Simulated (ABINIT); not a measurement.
Two runs on Diamond (Fd-3m, 2 atoms a cell).

The structure is cubic, space group Fd-3m (No. 227). Conventional cell: a = 3.567 Å, b = 3.567 Å, c = 3.567 Å, α = 90.00°, β = 90.00°, γ = 90.00°. C has 4 C at 1.54 Å nearest.

```cif
data_structure
_symmetry_space_group_name_H-M 'P 1'
_symmetry_Int_Tables_number 1
_cell_length_a 2.5221
_cell_length_b 2.5221
_cell_length_c 2.5221
_cell_angle_alpha 60.000
_cell_angle_beta 60.000
_cell_angle_gamma 60.000
_cell_volume 11.34
loop_
_atom_site_label
_atom_site_type_symbol
_atom_site_fract_x
_atom_site_fract_y
_atom_site_fract_z
_atom_site_occupancy
C1 C 0.00000 0.00000 0.00000 1
C2 C 0.25000 0.25000 0.25000 1
```

The cell and positions come from the Crystallography Open Database and are kept as given unless a step says otherwise.

The first (ABINIT, G0W0 on PBE, norm-conserving files, 6×6×6 mesh, 56 bands, screening to 217.7 eV, Godby-Needs plasmon pole) moved the gap on the mesh from 4.21 eV to 5.48 eV.

Question: What gap does the second give (ABINIT, QSGW on PBE, norm-conserving files, 6×6×6 mesh, 56 bands, screening to 217.7 eV, Godby-Needs plasmon pole, carried to self-consistency)?

5.88 eV, that is +0.40 eV from the first. Updating levels and orbitals weakens the screening, and without vertex terms the gap overshoots.

The 6×6×6 mesh is coarse for this cell, which bears on the long-range parts of exchange and screening.

In the updated screening the q = 0 part is built from Kohn-Sham bands under a rigid shift, the other q from the quasiparticle levels.

Measured cost of this study's runs, whether or not they are used above (ABINIT, PBE, C, 2 atoms, cutoff 37 Ha), all on 8 MPI ranks of Arm Neoverse V2, shared host:

| run | k-mesh | bands | screening cutoff | frequencies | runs | wall time |
| --- | --- | --- | --- | --- | --- | --- |
| SCF | 10×10×10 | – | – | – | 1 | 2.3 s |
| states at fixed density | 6×6×6 | 64 | – | – | 1 | 2.6 s |
| screening | 6×6×6 | 56 | 8 Ha | plasmon pole | 1 | 4.1 s |
| G0W0 self-energy | 6×6×6 | 56 | 8 Ha | plasmon pole | 1 | 1.9 s |
| QSGW self-energy, one cycle | 6×6×6 | 56 | 8 Ha | plasmon pole | 5 | 45 to 46 s each |
| screening, one cycle | 6×6×6 | 56 | 8 Ha | plasmon pole | 8 | 1.3 to 4 s each |

Each time is that of one step. Some steps read the files of earlier runs, which need not all be listed here.

[Paths, hosts, dates, memory and timing lines, banners, echoed tables and standing remarks are left out of the program output.]

[Logs are printed without paths, hosts, clocks, repeated set-up lines and the standing remarks that a program may print on its own settings, such as how far it seeks lower states.]

[Runs of the session that timed out or met a known fault of the program may be left out.]

[Hosts, paths, dates, database ids (printed as entryN), source tags and the programs' standing remarks are cut or masked in the printed files.]

[G0W0 gaps are taken among the corrected bands and points alone; a level outside them can change the order at an edge.]

[Where the unnamed code stands beside ABINIT at settings called matched, ABINIT's density can come from a denser mesh and the files from another edition; pairs whose starting gaps differed by over 0.03 eV were left out, so agreement reads better than it is.]
